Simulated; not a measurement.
# Levels of theory for the phonons of InAs (F-43m), part 2 of 2

Aim: how much do the phonons of InAs (F-43m) hang on the functional and the potentials, and what does each cost?

DFT PBEsol, scalar-relativistic, plane waves, PAW; PAW set soft_1 (the session's first sound run).

So far, highest optical mode at the zone centre (no LO-TO term) (cm⁻¹): step 4 (phonons at this level, cutoff 420 eV, level PBEsol, PAW …) 208; step 6 (LDA, PAW; PAW set soft_1, cell volume -3.0 %) 214; step 8 (PBE, PAW; PAW set soft_1, cell volume +5.0 %) 198; step 10 (PBE+D3(BJ), PAW; PAW set soft_1, cell volume +1.2 %) 208.

The database entry behind the starting cell differs from later determinations by our own check (about 0.4 % short), so it need not match the best structure at ambient conditions.

## 11. Relaxation at the next level, cutoff 500 eV, level r2SCAN, PAW; PAW set soft 1

The meta-GGA r2SCAN uses the kinetic energy density and often gives cells nearer experiment than a GGA. The cell is relaxed at this level first, starting from the base cell; the level goes from PBEsol, PAW; PAW set soft_1 to r2SCAN, PAW; PAW set soft_1, with a cutoff of 500 eV.

This step: DFT r2SCAN, scalar-relativistic, plane waves, PAW; PAW set soft_1.

input.yaml reads:

```yaml
crystal:
  lattice:
    - [0.0, 3.0435397008, 3.0435397008]
    - [3.0435397008, 0.0, 3.0435397008]
    - [3.0435397008, 3.0435397008, 0.0]
  atoms:
    - { symbol: In, position: [0.0, 0.0, 0.0] }
    - { symbol: As, position: [0.25, 0.25, 0.25] }
kpoints:
  mp_grid: { grid: [12, 12, 12] }
hamiltonian:
  xc: r2scan
  pseudopotentials: { kind: paw, paw: { folder: soft_1 } }
scf:
  occupations: { method: methfessel_paxton, width: 0.2 }
output:
  forces: true
  stress: true
  eigenvalues: true
relax:
  adjacent_minimum: "off"
  f_tol: 0.001
  max_steps: 60
  cell: { stress_tol: 0.01 }
```

Command:

```console
$ dft run input.yaml --threads 4 --pin off --max-ram 16384MiB --backend cpu --events-out ev --progress --plain --runs-dir out
```

It took 24 s on 4 threads of Arm Neoverse V1, shared host; peak memory 0.56 GiB.

Step by step:

| step | energy less that of the first step (eV) | largest force component (eV/Å) | pressure (GPa) | volume (Å³) |
| --- | --- | --- | --- | --- |
| 1 | 0.0000 | 0.0000 | 0.62 | 56.39 |
| 2 | -0.0009 | 0.0000 | -0.26 | 57.24 |
| 3 | -0.0011 | 0.0000 | -0.01 | 56.99 |
| 4* | -0.0011 | 0.0000 | 0.00 | 56.99 |

Relaxation steps marked * repeat the geometry before them on a plane-wave basis chosen anew for their cell, so energy and pressure can jump there.

Forces are held to the 24 operations that the run works with; a distortion that breaks them can't arise in this run.

| conventional cell, symmetrised | before | after | change |
| --- | --- | --- | --- |
| a (Å) | 6.087 | 6.109 | +0.4 % |
| b (Å) | 6.087 | 6.109 | +0.4 % |
| c (Å) | 6.087 | 6.109 | +0.4 % |
| volume (Å³/atom) | 28.19 | 28.49 | +1.1 % |

Final coordinates:

```xyz
2
Lattice="0.0000 3.0543 3.0543 3.0543 0.0000 3.0543 3.0543 3.0543 0.0000" Properties=species:S:1:pos:R:3 pbc="T T T"
In    0.0000    0.0000    0.0000
As    1.5271    1.5271    1.5271
```

The volume is 28.49 Å³/atom, +1.1 % against the base level.

## 12. Phonons at this level, cutoff 500 eV, level r2SCAN, PAW; PAW set soft 1

input.yaml, the sections that differ from step 11:

```yaml
crystal:
  lattice:
    - [0.0, 3.0542917475, 3.0542917475]
    - [3.0542917475, 0.0, 3.0542917475]
    - [3.0542917475, 3.0542917475, 0.0]
  atoms:
    - { symbol: In, position: [0.0, 0.0, 0.0] }
    - { symbol: As, position: [0.25, 0.25, 0.25] }
output:
  eigenvalues: true
phonons:
  method: dfpt
# kpoints, hamiltonian, scf: as in step 11
# relax: removed
```

It took 1.8 min on 4 threads; peak memory 2 GiB; 7 min of CPU time.

The highest optical mode at the zone centre (no LO-TO term) is 208.8 cm⁻¹, +0.8 cm⁻¹ against the base run, at a volume +1.1 % from the base.

## 13. Comparing the runs

Times are for 4 threads of Arm Neoverse V1, shared host. The series side by side:

| no. | level | highest optical mode at the zone centre (no LO-TO term) (cm⁻¹) | volume per atom (Å³) | time | memory (GiB) |
| --- | --- | --- | --- | --- | --- |
| 1 | PBEsol, PAW; PAW set soft_1 | 208.0 | 28.19 | 15 s | 0.76 |
| 2 | LDA, PAW; PAW set soft_1 | 213.7 | 27.35 | 16 s | 0.73 |
| 3 | PBE, PAW; PAW set soft_1 | 198.1 | 29.60 | 17 s | 0.78 |
| 4 | PBE+D3(BJ), PAW; PAW set soft_1 | 208.0 | 28.53 | 16 s | 0.77 |
| 5 | r2SCAN, PAW; PAW set soft_1 | 208.8 | 28.49 | 1.8 min | 2.0 |

## 14. The ladder

All rungs together, with their cost.

Cost is the CPU time of the rung's last relaxation and its phonon run. Ladder, by row:

| level | volume (Å³/atom) | gap on mesh (eV) | highest optical mode at Γ (cm⁻¹) | lowest solved mode, acoustic zeros apart (cm⁻¹) | highest frequency (cm⁻¹) | zero-point energy (eV/cell) | mean ε∞ | core-minutes |
| --- | --- | --- | --- | --- | --- | --- | --- | --- |
| PBEsol, PAW; PAW set soft_1 | 28.19 | 0 | 208 | 208 | – | – | – | 1.3 |
| LDA, PAW; PAW set soft_1 | 27.35 | 0 | 213.7 | 213.7 | – | – | – | 1.6 |
| PBE, PAW; PAW set soft_1 | 29.6 | 0 | 198.1 | 198.1 | – | – | – | 1.7 |
| PBE+D3(BJ), PAW; PAW set soft_1 | 28.53 | 0 | 208 | 208 | – | – | – | 1.6 |
| r2SCAN, PAW; PAW set soft_1 | 28.49 | 0.081 | 208.8 | 208.8 | – | – | – | 8.5 |

## 15. Summary of results

| Item | Value |
| --- | --- |
| highest optical mode at the zone centre (no LO-TO term), PBEsol, PAW; PAW set soft_1 | 208 cm⁻¹ |
| highest optical mode at the zone centre (no LO-TO term), LDA, PAW; PAW set soft_1 | 214 cm⁻¹ |
| highest optical mode at the zone centre (no LO-TO term), PBE, PAW; PAW set soft_1 | 198 cm⁻¹ |
| highest optical mode at the zone centre (no LO-TO term), PBE+D3(BJ), PAW; PAW set soft_1 | 208 cm⁻¹ |
| highest optical mode at the zone centre (no LO-TO term), r2SCAN, PAW; PAW set soft_1 | 209 cm⁻¹ |

By the CPU time of the phonon run, the cheapest rung within 2 % of the dearest one (r2SCAN, PAW; PAW set soft_1, 209 cm⁻¹) in this frequency is PBEsol, PAW; PAW set soft_1 (208 cm⁻¹). Cost alone does not say which rung is right; that takes a measurement or a higher method. Across the rungs the highest optical mode at the zone centre (no LO-TO term) spans 198 cm⁻¹ (PBE, PAW; PAW set soft_1) to 214 cm⁻¹ (LDA, PAW; PAW set soft_1), a spread of 7.5 % of the base value, while the cell spans 27.35 (LDA, PAW; PAW set soft_1) to 29.60 Å³/atom (PBE, PAW; PAW set soft_1). The phonon runs cost from 55 s (PBEsol, PAW; PAW set soft_1) to 7 min (r2SCAN, PAW; PAW set soft_1) of CPU time. The gap on the mesh is under 0.05 eV for PBEsol, PAW; PAW set soft_1, LDA, PAW; PAW set soft_1, PBE, PAW; PAW set soft_1 and PBE+D3(BJ), PAW; PAW set soft_1 and larger for the other rungs. Where the functional closes the gap at Γ, the partly filled states at that one point of a Γ-centred mesh soften the zone-centre modes by up to a few per cent. With no gap, or one that is small against the smearing, the frequencies hang on the k mesh and the smearing, most of all near Kohn anomalies. A semilocal functional can close a gap that the real compound would have, so the metallic treatment may be an artefact of the level. The PAW files were made for PBE and serve the other functionals too. In the phonons the program treats the change of the C6 weights of the dispersion term with coordination only in part. These are harmonic frequencies at zero temperature: anharmonic shifts, linewidths and thermal expansion are left out.

[Logs are printed without paths, hosts, clocks, repeated set-up lines and the standing remarks that a program may print on its own settings, such as how far it seeks lower states.]

[Hosts, paths, dates, database ids (printed as entryN), source tags and the programs' standing remarks are cut or masked in the printed files.]
